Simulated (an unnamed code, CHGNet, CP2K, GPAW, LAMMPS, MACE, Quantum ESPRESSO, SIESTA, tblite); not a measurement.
## Running free surface of ionic liquid ethylammonium methanesulfonate at 400 K (95 atoms) with tblite

Wanted: tblite inputs and outputs for free surface of ionic liquid ethylammonium methanesulfonate at 400 K (95 atoms), checked against a plane-wave reference.

Calculated with tblite 0.8.0; the method is named at each step.

**1. Starting point**

The cell holds 95 atoms: 15 C, 5 N, 55 H, 5 S and 15 O. Its edges and angles: a = 8.964 Å, b = 8.964 Å, c = 21.783 Å, α = 90.0°, β = 90.0°, γ = 90.0°. 5 ethylammonium, 5 methanesulfonate placed at random, at 1.24 g/cm³, as a film with 10 Å of vacuum; overlaps pushed apart, then 10 ps at 440 K with MMFF94 bonds, angles, torsions, charges and radii (Halgren, J. Comput. Chem. 17, 490 (1996)) in harmonic and 12-6 forms; charges of ions scaled by 0.8. Snapshot after 30 ps at 400 K and fixed volume. Vacuum lies along c.

The yardstick, on the same geometry:

| Quantity | Value |
| --- | --- |
| method | Kohn-Sham DFT, PBE, SSSP efficiency 1.3.0 pseudopotentials, plane waves (Quantum ESPRESSO 7.5); sssp-pbe-1.3.0-efficiency, cutoffs 60/480 Ry, Γ point |
| r.m.s. force component | 1.21 eV/Å |
| longest force | 6.85 eV/Å |
| gap (highest filled to lowest empty level) | 4.425 eV |
| time | 4.5 min on 4 MPI ranks of Arm Neoverse V2, shared host |
| CPU time | 18 min |

**2. GFN2-xTB**

Method: GFN2-xTB tight binding, diagonalisation.

run.py reads:

```python
import numpy as np
from ase.io import read
from tblite.ase import TBLite

atoms = read("structure.xyz")
atoms.calc = TBLite(method="GFN2-xTB", electronic_temperature=580, accuracy=1.0, max_iterations=250, mixer_damping=0.4, verbosity=1)
energy = atoms.get_potential_energy()
forces = atoms.get_forces()
print(f"energy {energy:.6f} eV")
print("forces (eV/A)")
for i, (a, f) in enumerate(zip(atoms, forces)):
    print(f"{i:4d} {a.symbol:2s} {f[0]:10.5f} {f[1]:10.5f} {f[2]:10.5f}")
print("charges (e)")
print(np.array2string(atoms.get_charges(), precision=4, suppress_small=True, max_line_width=110, threshold=100000))
```

structure.xyz reads:

```xyz
95
Lattice="8.96413 0.00000 0.00000 0.00000 8.96413 0.00000 0.00000 0.00000 21.78341" Properties=species:S:1:pos:R:3 pbc="T T T"
C 8.38406 0.03828 19.27614
C 7.30514 8.79928 20.34331
N 7.75155 0.41136 21.63899
H 0.27081 8.48204 19.63208
H 8.01797 8.54040 18.38346
H 8.66078 1.14158 19.19358
H 7.10111 7.76957 20.64239
H 6.31702 0.26606 20.12787
H 8.74854 0.27690 0.04945
H 7.22097 0.05378 0.65023
H 7.59647 1.41302 21.57952
C 4.22479 4.39879 0.14007
C 3.73804 3.09442 0.76569
N 2.40965 3.23847 1.30548
H 5.10319 4.19745 21.30875
H 3.38790 4.73898 21.32857
H 4.40578 5.13842 1.00552
H 4.32062 2.90554 1.66273
H 3.77829 2.31095 21.71414
H 1.77454 3.84131 0.71733
H 2.34331 3.69878 2.24434
H 1.86606 2.37173 1.34447
C 5.53347 2.95745 8.65498
C 5.69536 2.43018 7.26520
N 4.93036 3.33448 6.33069
H 5.87070 3.96833 8.69572
H 4.50905 2.96031 9.10525
H 6.15540 2.31848 9.24118
H 5.42724 1.45291 7.27653
H 6.77912 2.53515 6.97461
H 3.89339 3.15008 6.42022
H 5.10937 3.19580 5.28705
H 5.10821 4.33909 6.61497
C 6.13415 6.62853 2.50988
C 5.28202 6.05742 3.61779
N 4.48162 7.24642 4.20703
H 6.98126 7.24338 2.76780
H 6.66384 5.86649 2.04590
H 5.60339 7.12290 1.69562
H 5.88244 5.72216 4.49610
H 4.58838 5.29457 3.27993
H 3.95372 6.98503 5.12368
H 3.83979 7.66612 3.50234
H 5.21632 7.94589 4.52049
C 1.94934 0.10506 6.89184
C 1.26547 0.51499 5.51403
N 0.59396 8.28976 5.02914
H 2.64971 8.26439 6.67879
H 2.45124 0.84810 7.41703
H 1.16767 8.66840 7.55993
H 1.95248 0.86181 4.87665
H 0.46703 1.29917 5.64299
H 0.16682 8.58531 4.13798
H 8.71502 8.10286 5.57220
H 1.15700 7.38098 4.91957
C 1.42799 7.05065 0.61516
[... 35 atom lines left out ...]
O 4.77026 7.54511 7.41507
H 6.41984 7.08955 9.80057
H 7.89847 7.22634 8.85605
H 6.74389 8.54470 9.00395
```

Started as:

```bash
OMP_NUM_THREADS=1 python run.py > output.txt
```

The program printed:

```text
------------------------------------------------------------
  cycle        total energy    energy error   density error
------------------------------------------------------------
      1     -151.4968221126  -1.5293578E+02   2.3602274E-01
      2     -151.8996830251  -4.0286091E-01   1.2424707E-01
      3     -151.9603738725  -6.0690847E-02   4.2254136E-02
      4     -151.9677768778  -7.4030053E-03   1.5786626E-02
      5     -151.9699872058  -2.2103281E-03   6.8990554E-03
      6     -151.9703765921  -3.8938627E-04   2.6383040E-03
      7     -151.9704766346  -1.0004246E-04   8.7215854E-04
      8     -151.9704850838  -8.4492223E-06   4.6794668E-04
      9     -151.9704884710  -3.3871671E-06   1.4411170E-04
     10     -151.9704886820  -2.1108892E-07   7.6113075E-05
     11     -151.9704887253  -4.3295444E-08   1.3959530E-05
------------------------------------------------------------
energy -4135.327633 eV
forces (eV/A)
   0 C    -0.88926    1.27263    1.04972
   1 C    -0.27149   -0.12822    1.05350
   2 N    -0.27419   -0.37753   -0.41197
   3 H     0.99008   -0.48401    0.07454
   4 H     0.08721    0.21363   -0.70651
   5 H    -0.63598   -1.44436   -0.16340
   6 H     0.27516   -0.64518   -0.87126
   7 H     0.38912    0.18768   -0.33137
   8 H     0.65669   -0.03202    0.15498
   9 H    -0.26676    0.03929    0.58573
  10 H     0.07315    1.40169   -0.08180
  11 C    -0.35357    0.38584    1.54573
  12 C     1.02346   -0.37794   -0.83899
  13 N    -2.14753    1.12133   -0.33374
  14 H    -0.06244    0.50188    0.39562
  15 H     0.09774    0.46092   -0.40328
  16 H     0.02790   -0.92417   -1.71729
  17 H     0.77835   -0.84137   -0.35368
  18 H    -0.15704    0.62861    1.54958
  19 H     0.15343   -0.11465   -0.51793
  20 H     0.24896   -0.18962    0.28208
  21 H     0.17583   -0.93810   -0.08517
  22 C    -0.83755    0.09021    0.76104
  23 C     1.24215    3.67338   -1.07087
[...]
87 C    -0.43172    1.09598    0.26650
  88 S     0.09169    2.27256    1.38764
  89 O     0.53482    0.16200   -0.80814
  90 O    -0.07440   -2.19009   -0.33102
  91 O    -0.77617    0.00196   -0.59085
  92 H    -0.34351   -0.79923   -0.03110
  93 H     0.92548   -0.30113   -0.03938
  94 H     0.15697   -0.23764   -0.52202
charges (e)
[-0.0942  0.0017 -0.1701  0.0578  0.0584  0.0574  0.0936  0.0633  0.2644  0.2693  0.287  -0.1066  0.006
 -0.167   0.0728  0.0559  0.0404  0.0997  0.0634  0.26    0.2765  0.2594 -0.0995  0.011  -0.1876  0.064
  0.034   0.0456  0.0891  0.0782  0.2624  0.2611  0.2711 -0.1185  0.0076 -0.1575  0.0731  0.0774  0.0573
  0.0873  0.0901  0.2623  0.282   0.2647 -0.1081 -0.0054 -0.1549  0.0694  0.0643  0.0368  0.0836  0.0894
  0.2685  0.2748  0.2666 -0.1863  1.1133 -0.6558 -0.642  -0.6502  0.0687  0.0464  0.0574 -0.1812  1.0811
 -0.6372 -0.6721 -0.6501  0.0333  0.0505  0.0548 -0.1747  1.1154 -0.6535 -0.6488 -0.6234  0.0441  0.0608
  0.0627 -0.1424  1.0458 -0.6547 -0.6293 -0.6278  0.039   0.0279  0.0402 -0.1443  1.0319 -0.6486 -0.6197
 -0.6365  0.0399  0.0397  0.0365]
```

Banners, paths, timers and routine set-up lines are dropped from the logs unmarked, and long logs keep their key lines alone; longer cuts are marked.

Numbers from this run, and their distance from the reference:

```yaml
r_m_s_force_component: 1.019 eV/Å
r_m_s_difference_of_force_components: 325.4 meV/Å
longest_difference_of_force_vectors: 1503 meV/Å
force_difference_over_r_m_s_force: 26.9 %
slope_of_forces_against_the_reference_s: 0.8187
correlation_of_force_components: 0.9718
```

Length of the force difference by element (eV/Å):

```
element  atoms  mean  most
      C     15  0.57  0.96
      H     55  0.30  0.55
      N      5  0.41  0.52
      O     15  0.81   1.0
      S      5   1.2   1.5
```

The surroundings of N25, one of the 5 N atoms, nearest first, numbered as they follow in the input and with coordinates relative to it.

```
atom      x      y      z  distance (Å)  bonds  Mulliken charge (e)     Fx     Fy  Fz (eV/Å)
 N25   0.00   0.00   0.00          0.00      4                -0.19  -0.50  -0.83      -0.16
 H31  -1.04  -0.18   0.09          1.06      1                 0.26  -0.04   0.42      -0.09
 H33   0.18   1.00   0.28          1.06      1                 0.27   0.41  -0.47      -0.16
 H32   0.18  -0.14  -1.04          1.07      1                 0.26   0.64  -0.06       0.42
 C24   0.76  -0.90   0.93          1.51      4                 0.01   1.24   3.67      -1.07
 H30   1.85  -0.80   0.64          2.11      1                 0.08  -0.90  -0.26       0.19
 H29   0.50  -1.88   0.95          2.16      1                 0.09  -1.04  -2.89      -0.77
 C23   0.60  -0.38   2.32          2.43      4                -0.10  -0.84   0.09       0.76
 H26   0.94   0.63   2.37          2.62      1                 0.06   0.40   0.68       0.16
 O74  -2.66   0.22  -0.27          2.68      1                -0.65   1.04   0.89      -0.45
 O91   1.23   2.26   0.80          2.70      1                -0.62  -0.07  -2.19      -0.33
```

Atoms are counted from 1 here, from 0 in the log.

Forces lie 27 % from the reference's.

**3. GFN1-xTB**

Method: GFN1-xTB tight binding, diagonalisation.

Edit run.py of step 2 so:

```diff
@@ -5,3 +5,3 @@
 atoms = read("structure.xyz")
-atoms.calc = TBLite(method="GFN2-xTB", electronic_temperature=580, accuracy=1.0, max_iterations=250, mixer_damping=0.4, verbosity=1)
+atoms.calc = TBLite(method="GFN1-xTB", electronic_temperature=580, accuracy=1.0, max_iterations=250, mixer_damping=0.4, verbosity=1)
 energy = atoms.get_potential_energy()
```

structure.xyz is that of step 2.

The program printed:

```text
------------------------------------------------------------
  cycle        total energy    energy error   density error
------------------------------------------------------------
      1     -161.4003818272  -1.6274893E+02   6.5219436E-01
      2     -161.9844537251  -5.8407190E-01   4.4604890E-01
      3     -160.8883955023   1.0960582E+00   3.7371442E-01
[...]
11     -166.1890172246  -8.9525275E-07   3.5009244E-05
     12     -166.1890172700  -4.5382791E-08   9.2549274E-06
------------------------------------------------------------
energy -4522.233502 eV
forces (eV/A)
   0 C    -0.79849    1.43981    1.07184
   1 C    -0.29748   -0.16047    0.98687
   2 N    -0.11129   -0.00062   -0.10067
[...]
93 H     1.02951   -0.33012   -0.05300
  94 H     0.16519   -0.17933   -0.44245
charges (e)
[-0.0953  0.0703 -0.263   0.0517  0.05    0.0525  0.0685  0.0479  0.2794  0.2722  0.2893 -0.099   0.082
 -0.2712  0.0669  0.04    0.0318  0.0775  0.0492  0.2611  0.2892  0.2768 -0.1094  0.0857 -0.2867  0.057
  0.0377  0.0416  0.0677  0.0602  0.2758  0.2813  0.2831 -0.1192  0.087  -0.2498  0.0649  0.0676  0.0447
  0.0655  0.0603  0.2722  0.2809  0.2726 -0.107   0.0725 -0.25    0.0542  0.0534  0.0349  0.0633  0.0672
  0.2823  0.2682  0.2744 -0.0593  0.5684 -0.4817 -0.4845 -0.5026  0.0612  0.0451  0.0486 -0.0537  0.5775
 -0.4767 -0.5314 -0.4933  0.0405  0.0477  0.0523 -0.0432  0.5776 -0.5108 -0.4921 -0.4658  0.0418  0.0566
  0.0558 -0.0417  0.5826 -0.5225 -0.4773 -0.4847  0.0404  0.0331  0.0409 -0.0405  0.5748 -0.5098 -0.4881
 -0.4949  0.0436  0.0437  0.0405]
```

Against the reference:

```yaml
r_m_s_force_component: 1.107 eV/Å
r_m_s_difference_of_force_components: 238.3 meV/Å
longest_difference_of_force_vectors: 790.2 meV/Å
force_difference_over_r_m_s_force: 19.7 %
slope_of_forces_against_the_reference_s: 0.8992
correlation_of_force_components: 0.9828
```

Against the first run (27 %), the force difference from the reference is 20 %.

**4. Side by side**

Differences are against the plane-wave reference, forces as r.m.s. over components; share is that over the reference's r.m.s. force, slope the least-squares factor from reference forces to these. Total energies of different programs have different zeros and aren't compared.

| run | Δ force, r.m.s. (meV/Å) | share (%) | slope | cores | CPU time | memory (GiB) |
| --- | --- | --- | --- | --- | --- | --- |
| reference | - | - | - | 4 | 18 min | 4.3 |
| tblite GFN2-xTB | 325 | 26.9 | 0.819 | 1 | - | - |
| tblite GFN1-xTB | 238 | 19.7 | 0.899 | 1 | - | - |

CPU time is summed over cores on a shared host, where runs went side by side, so it is rough. Memory under MPI is the largest rank's times the ranks.

**5. Summary of results**

* nearest in forces: tblite GFN1-xTB, 20 %

Tight binding differs by 20 % (tblite GFN1-xTB) to 27 % (tblite GFN2-xTB); it is another model, with fitted parameters of its own, and the xTB methods hold dispersion. Of the electronic-structure runs, tblite GFN1-xTB comes nearest, at 20 %. Periodic xTB results under one method name differ between programs and library versions. The network of contacts between molecules at the start is that of the classical potential that made the cell, and needn't be the one that DFT or experiment would give. The reference's PBE has no dispersion term, which matters for the binding between molecules or layers. The electronic-structure runs sample only Γ, in a cell whose shortest periodic width is 9 Å.

[Also dropped from logs without a mark: logging warnings of Python, and SIESTA's first energy breakdown and zero terms.]

[Logs are printed without paths, hosts, clocks, repeated set-up lines and the standing remarks that a program may print on its own settings, such as how far it seeks lower states.]

[Hosts, paths, dates, database ids (printed as entryN), source tags and the programs' standing remarks are cut or masked in the printed files.]

[The MMFF94 radii named for the starting cell were scaled by 0.96; in molecules described by MMFF94, hydrogen bound to N, O or S took a small fixed 12-6 site in their place.]
